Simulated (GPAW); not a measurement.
Consider TlF (P4/nmm).

```xyz
4
Lattice="3.7828 0.0000 0.0000 0.0000 3.7828 0.0000 0.0000 0.0000 6.1231" Properties=species:S:1:pos:R:3 pbc="T T T"
Tl    0.0000    1.8914    4.5685
Tl    1.8914    0.0000    1.5547
F     0.0000    1.8914    0.8732
F     1.8914    0.0000    5.2500
```

Absorber: atom 3, with 1 Tl at 2.43 Å and 4 Tl at 2.76 Å (5-fold, site symmetry 4mm). Method: GPAW, LDA, full core hole (charged cell), 16-atom cell with 7.6 Å between holes, 3×3×3 k points, dipole transitions, Gaussian full width 0.9 eV up to 4 eV, rising linearly to 3.5 eV at 25 eV, without spin-orbit coupling.

Q: Predict the near-edge structure at the F K edge.

Main maxima up to 24 eV above the zero (height): 1.5 eV (1.38), 3.6 eV (1.96), 9.3 eV (0.88), 16.1 eV (1.61) and 20.4 eV (1.27). A K edge sees empty p states on the absorber. The total-energy difference plus the lowest empty eigenvalue puts the zero at 687.31 eV. One term is added: -9.89 eV, since the hole is spin-paired here and a spin-polarised one costs that much less in the free atom (computed apart). The photon energy is then 677.42 eV. The functional and the charged cell's background leave an error in such absolute values: in the free atom LDA prices this hole 4.7 eV below PBE (computed apart), and PBE is itself good to a few eV.

The F K spectrum (energy from the lowest empty level; intensity scaled to a mean of 1 over the first 20 eV; polarised curves are means over the symmetry-equivalent atoms):

| E (eV) | isotropic | ε ⊥ c | ε ∥ c |
| --- | --- | --- | --- |
| -2.00 | 0.00 | 0.00 | 0.00 |
| -1.25 | 0.00 | 0.00 | 0.00 |
| -0.50 | 0.01 | 0.01 | 0.01 |
| 0.25 | 0.24 | 0.24 | 0.24 |
| 1.00 | 1.04 | 1.03 | 1.08 |
| 1.75 | 1.27 | 1.16 | 1.49 |
| 2.50 | 0.76 | 0.68 | 0.91 |
| 3.25 | 1.61 | 1.84 | 1.16 |
| 4.00 | 1.56 | 1.49 | 1.71 |
| 4.75 | 1.03 | 0.89 | 1.32 |
| 5.50 | 0.72 | 0.70 | 0.77 |
| 6.25 | 0.32 | 0.30 | 0.36 |
| 7.00 | 0.23 | 0.26 | 0.17 |
| 7.75 | 0.33 | 0.39 | 0.20 |
| 8.50 | 0.66 | 0.59 | 0.81 |
| 9.25 | 0.88 | 0.62 | 1.40 |
| 10.00 | 0.81 | 0.55 | 1.34 |
| 10.75 | 0.77 | 0.58 | 1.15 |
| 11.50 | 0.75 | 0.66 | 0.92 |
| 12.25 | 0.82 | 0.86 | 0.76 |
| 13.00 | 0.98 | 1.12 | 0.70 |
| 13.75 | 1.12 | 1.33 | 0.69 |
| 14.50 | 1.28 | 1.57 | 0.70 |
| 15.25 | 1.48 | 1.84 | 0.76 |
| 16.00 | 1.60 | 1.98 | 0.85 |
| 16.75 | 1.55 | 1.85 | 0.93 |
| 17.50 | 1.37 | 1.56 | 0.98 |
| 18.25 | 1.22 | 1.31 | 1.06 |
| 19.00 | 1.20 | 1.19 | 1.22 |
| 19.75 | 1.25 | 1.15 | 1.44 |
| 20.50 | 1.27 | 1.11 | 1.61 |
| 21.25 | 1.22 | 1.01 | 1.65 |
| 22.00 | 1.12 | 0.91 | 1.55 |
| 22.75 | 1.03 | 0.84 | 1.39 |
| 23.50 | 0.98 | 0.85 | 1.26 |
| 24.25 | 1.00 | 0.90 | 1.19 |
| 25.00 | 1.03 | 0.96 | 1.16 |
| 25.75 | 1.05 | 1.00 | 1.15 |
| 26.50 | 1.05 | 0.99 | 1.17 |
| 27.25 | 1.06 | 0.98 | 1.22 |
| 28.00 | 1.08 | 0.97 | 1.29 |
| 28.75 | 1.09 | 0.96 | 1.34 |
| 29.50 | 1.07 | 0.95 | 1.31 |
| 30.25 | 1.02 | 0.92 | 1.21 |
| 31.00 | 0.97 | 0.91 | 1.08 |
| 31.75 | 0.94 | 0.93 | 0.97 |

The mesh is coarse (0.34 Å⁻¹ between points), so small maxima may be mesh ripples. Lifetime broadening is put in by hand, and intensities beyond about 20 eV depend on it and on the partial waves. The structure is a published determination, not relaxed.

Run times and hardware (GPAW, LDA, TlF, cutoff 500 eV), all on 4 MPI ranks of Arm Neoverse V2, shared host:

| run | atoms | k-mesh | spectrum's k-mesh | empty bands | core hole | wall time |
| --- | --- | --- | --- | --- | --- | --- |
| SCF | 4 | 7×7×4 | – | – | – | 8.6 s |
| core-level spectrum | 16 | 3×3×3 | 3×3×3 | 211 | FCH | 5.9 min |

[Banner, clock and machine lines of the logs are left out without a mark of their own.]

[Logs are printed without paths, hosts, clocks, repeated set-up lines and the standing remarks that a program may print on its own settings, such as how far it seeks lower states.]

[Hosts, paths, dates, database ids (printed as entryN), source tags and the programs' standing remarks are cut or masked in the printed files.]

[Lists of maxima count a maximum above −3 eV only where it reaches 4 % of the highest in the window and stands out from its surroundings by 2 % of it (1.5 % where it reaches 55 %); shoulders and weaker maxima are passed over, and of the rest the first, up to two pre-edge ones and the few strongest are named.]
